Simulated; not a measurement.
# Cost against accuracy in the optics of BeI2 (model structure), part 2 of 2

Aim: to see which settings the spectrum of BeI2 (model structure) depends on, and what each costs. The structure is a model built here, which may or may not match a known phase.

DFT, PBE, plane-wave PAW, default files, scalar-relativistic, independent-particle optical response without local fields.

So far. Step 4 (Sum at the mesh points, 14×14×1): The static polarisability stays at 3.03 Å and the least direct gap goes from 3.00 to 2.99 eV, in 39 % of the base run's time. Step 5 (Uniaxial strain, x +4.0 %): The static polarisability goes from 3.03 to 2.96 Å, the least direct gap goes from 3.00 to 2.96 eV, the onset goes from 3.15 to 3.17 eV and the strongest peak goes from 5.23 to 5.19 eV, at 1.8 times the base run's time.

## (7) Biaxial strain, x +4.0 %, y +4.0 % (continued)

The absorbance of the free sheet has structure finer than the step of the table below, so its rows give means over 0.5 eV, whole bins alone (the curve runs from 0 to 20 eV). Peaks (eV: height): base run 4.80: 24.6, 5.25: 25.7, 6.55: 21.0, 9.00: 13.2, 10.50: 9.41; biaxial strain, x +4.0 %, y +4.0 % 4.60: 23.4, 5.15: 26.0, 6.25: 20.8, 9.00: 11.9, 10.40: 8.99.

The runs together. Absorbance of the free sheet against photon energy; means over each step:

| photon energy (eV) | base run (%) | biaxial strain, x +4.0 %, y +4.0 % (%) |
| --- | --- | --- |
| 2.5 | 0 | 0 |
| 3.0 | 0.225 | 0.246 |
| 3.5 | 1.52 | 1.52 |
| 4.0 | 3.31 | 4.64 |
| 4.5 | 14.6 | 18.0 |
| 5.0 | 21.8 | 19.9 |
| 5.5 | 20.7 | 17.4 |
| 6.0 | 17.3 | 17.6 |
| 6.5 | 18.9 | 16.3 |
| 7.0 | 12.1 | 7.41 |
| 7.5 | 10.2 | 5.47 |
| 8.0 | 7.81 | 7.09 |
| 8.5 | 8.88 | 10.2 |
| 9.0 | 11.2 | 10.5 |
| 9.5 | 7.55 | 7.04 |
| 10.0 | 6.60 | 6.41 |
| 10.5 | 8.36 | 8.48 |
| 11.0 | 7.32 | 6.77 |
| 11.5 | 5.76 | 5.22 |
| 12.0 | 5.23 | 5.77 |
| 12.5 | 5.33 | 4.20 |
| 13.0 | 4.02 | 3.88 |
| 13.5 | 3.65 | 3.30 |
| 14.0 | 3.38 | 3.21 |
| 14.5 | 3.24 | 3.21 |
| 15.0 | 2.95 | 3.14 |
| 15.5 | 2.83 | 2.80 |
| 16.0 | 2.53 | 2.48 |
| 16.5 | 2.39 | 2.53 |
| 17.0 | 2.48 | 2.52 |
| 17.5 | 2.25 | 2.21 |
| 18.0 | 2.07 | 1.78 |
| 18.5 | 1.62 | 1.63 |
| 19.0 | 1.49 | 1.87 |
| 19.5 | 1.55 | 1.66 |

The static polarisability goes from 3.03 to 2.87 Å, the least direct gap goes from 3.00 to 2.95 eV, the onset stays at 3.15 eV and the strongest peak goes from 5.23 to 5.14 eV, at about the same cost.

## (8) Coarser mesh, 9×9×1

The spectrum is a sum over the zone, so the mesh is the first thing to converge.

File input.yaml:

```yaml
crystal:
  lattice:
    - [3.8481750581, 0.0, 0.0]
    - [-1.924087529, 3.3326173585, 0.0]
    - [0.0, 0.0, 18.03]
  atoms:
    - { symbol: I, position: [0.0, 0.0, 0.5839331764] }
    - { symbol: I, position: [0.6666666667, 0.3333333333, 0.4160668236] }
    - { symbol: Be, position: [0.3333333333, 0.6666666667, 0.5] }
kpoints:
  mp_grid: { grid: [8, 8, 1] }
scf:
  occupations: { method: fixed }
hamiltonian:
  xc: pbe
  pseudopotentials: { kind: paw }
output:
  optics:
    e_range: [0, 20]
    de: 0.05
    sigma: 0.1
    nscf_kmesh: { grid: [9, 9, 1] }
    bands: { spectra_wanted_up_to: 20 }
```

On the command line:

```console
> dft run input.yaml --threads 4 --pin off --max-ram 8192MiB --backend cpu --events-out ev --progress --plain --runs-dir out
```

Numbers of over 12 decimals in the logs are rounded to 6 here.

The log of the run:

```text
[...]
Crystal: 3 atoms, lattice volume = 231.226 Å³
Basis set: ecut = 420 eV, 4501 PW (Γ)
Bands: 22, of which v1, the nominal top of the filled ones, is band 18 counted from 1 (17 counted from 0)
[...]
k-points: 10 of 64
[...]
SCF 1 converged in 9 iterations: F = -15119.458165 eV  dr2 = 5.43e-13
[...]
SCF converged after 9 iterations
Free energy (F): -15119.458165 eV
[...]
Fermi energy:    -1.369147 eV
[...]
(head of the table of spectra)
# eps_inf(xx yy zz) = 3.108988 3.108988 2.629307
# eps_inf_bands = all
# eps_inf_summed_bands(xx yy zz) = 3.094341 3.094341 2.614426
# eps_inf_completed(xx yy zz) = 3.108988 3.108988 2.629307
# k_sum = mesh_cells
# eps2_relative_error = 0.0012
# eps_inf_relative_error = 0.0040
# f_sum_n_eff(xx yy zz) = 26.017872 26.017872 25.901432 of n_electrons = 36.000000
# f_sum_n_eff_momentum_only(xx yy zz) = 15.311722 15.311722 15.201618
# n_bands = 91
# n_bands_set_by = photon_energy
# valid_up_to_ev = 25.895998
# evaluated_top_ev = 73.350000
# all_electron_strengths = true
# band_completion = completed
# lanczos_steps = 5
# wanted_up_to_ev = 20.000000
# change_inside_cells = 0.0007 (estimated)
```

It took 20 s on 4 threads of Arm Neoverse V2, shared host; peak memory 1 GiB.

This step gave:

| Item | Value |
| --- | --- |
| static polarisability along x | 3.026 Å |
| onset (0.5 % absorbance, or the direct gap if higher) | 3.151 eV |
| strongest absorbance peak | 5.234 eV |
| peak absorbance | 25.79 % |
| least direct gap on the mesh | 3.014 eV |
| bands summed | 91 |
| spectra valid up to | 25.90 eV |
| program's estimate of the k-sum error in Im epsilon | 0.12 % |
| electrons in the f-sum | 26.02 |

The absorbance of the free sheet has structure finer than the step of the table below, so its rows give means over 1 eV, whole bins alone (the curve runs from 0 to 20 eV). Peaks (eV: height): base run 4.8: 24.6, 5.2: 25.7, 6.5: 21.0, 9.0: 13.2, 10.5: 9.41; coarser mesh, 9×9×1 4.8: 24.6, 5.2: 25.7, 6.5: 21.0, 9.0: 13.2, 10.5: 9.41.

The runs together. Table of absorbance of the free sheet by photon energy; means over each step:

| photon energy (eV) | base run (%) | coarser mesh, 9×9×1 (%) |
| --- | --- | --- |
| 2 | 0 | 0 |
| 3 | 0.384 | 0.384 |
| 4 | 4.50 | 4.49 |
| 5 | 21.5 | 21.5 |
| 6 | 18.0 | 18.0 |
| 7 | 13.5 | 13.5 |
| 8 | 8.62 | 8.62 |
| 9 | 9.93 | 9.93 |
| 10 | 7.03 | 7.03 |
| 11 | 7.42 | 7.43 |
| 12 | 5.44 | 5.44 |
| 13 | 4.08 | 4.08 |
| 14 | 3.44 | 3.44 |
| 15 | 3.02 | 3.02 |
| 16 | 2.53 | 2.53 |
| 17 | 2.44 | 2.44 |
| 18 | 1.97 | 1.97 |
| 19 | 1.51 | 1.52 |

The static polarisability stays at 3.03 Å, the least direct gap goes from 3.00 to 3.01 eV, the onset stays at 3.15 eV and the strongest peak stays at 5.23 eV, in 60 % of the base run's time.

## (9) Cost and result

Missteps, static runs and runs along another axis are left out of this table.

Times are for 4 threads of Arm Neoverse V2, shared host. The runs compared:

| no. | run | static polarisability along x (Å) | least direct gap on the mesh (eV) | time | memory (GiB) |
| --- | --- | --- | --- | --- | --- |
| 1 | spectrum | 3.026 | 2.997 | 33 s | 1.4 |
| 2 | sum at the mesh points, 14×14×1 (k not converged) | 3.026 | 2.987 | 13 s | 0.72 |
| 3 | uniaxial strain, x +4.0 % | 2.963 | 2.955 | 60 s | 1.6 |
| 4 | biaxial strain, x +4.0 %, y +4.0 % | 2.874 | 2.952 | 31 s | 1.5 |
| 5 | coarser mesh, 9×9×1 | 3.026 | 3.014 | 20 s | 1.0 |

## (10) What came out

| Property | Result |
| --- | --- |
| static polarisability along x | 3.03 Å |
| onset (0.5 % absorbance, or the direct gap if higher) | 3.15 eV |
| strongest absorbance peak | 5.23 eV |
| peak absorbance | 25.8 % |

**Reading.** The static polarisability, missteps apart, moves most in “biaxial strain, x +4.0 %, y +4.0 %” (-5 %) and “uniaxial strain, x +4.0 %” (-2 %). It changes by under 1 % in “sum at the mesh points, 14×14×1” and “coarser mesh, 9×9×1”. In the base run the highest peak of the absorbance is 25.8 % of normally incident light, at 5.23 eV (E ∥ x, up to 20 eV). Across the runs of step 9 the static polarisability along x runs from 2.87 Å (biaxial strain, x +4.0 %, y +4.0 %) to 3.03 Å (sum at the mesh points, 14×14×1 (k not converged)), while the wall time spans a factor of 4.7. Excitons and phonon-assisted transitions are missing, and so are local fields; PBE gaps are as a rule too small, which pulls the onset down and the polarisability up. In the base run ε includes the program's bounded estimate of what the bands above those summed add. Spin-orbit coupling is left out although heavy atoms are present. In the base run the cell is 18.0 Å high, and the in-plane polarisability is (ε − 1) times that height over 4π; a run in another cell uses its own height.

[Logs are printed without paths, hosts, clocks, repeated set-up lines and the standing remarks that a program may print on its own settings, such as how far it seeks lower states.]

[Hosts, paths, dates, database ids (printed as entryN), source tags and the programs' standing remarks are cut or masked in the printed files.]
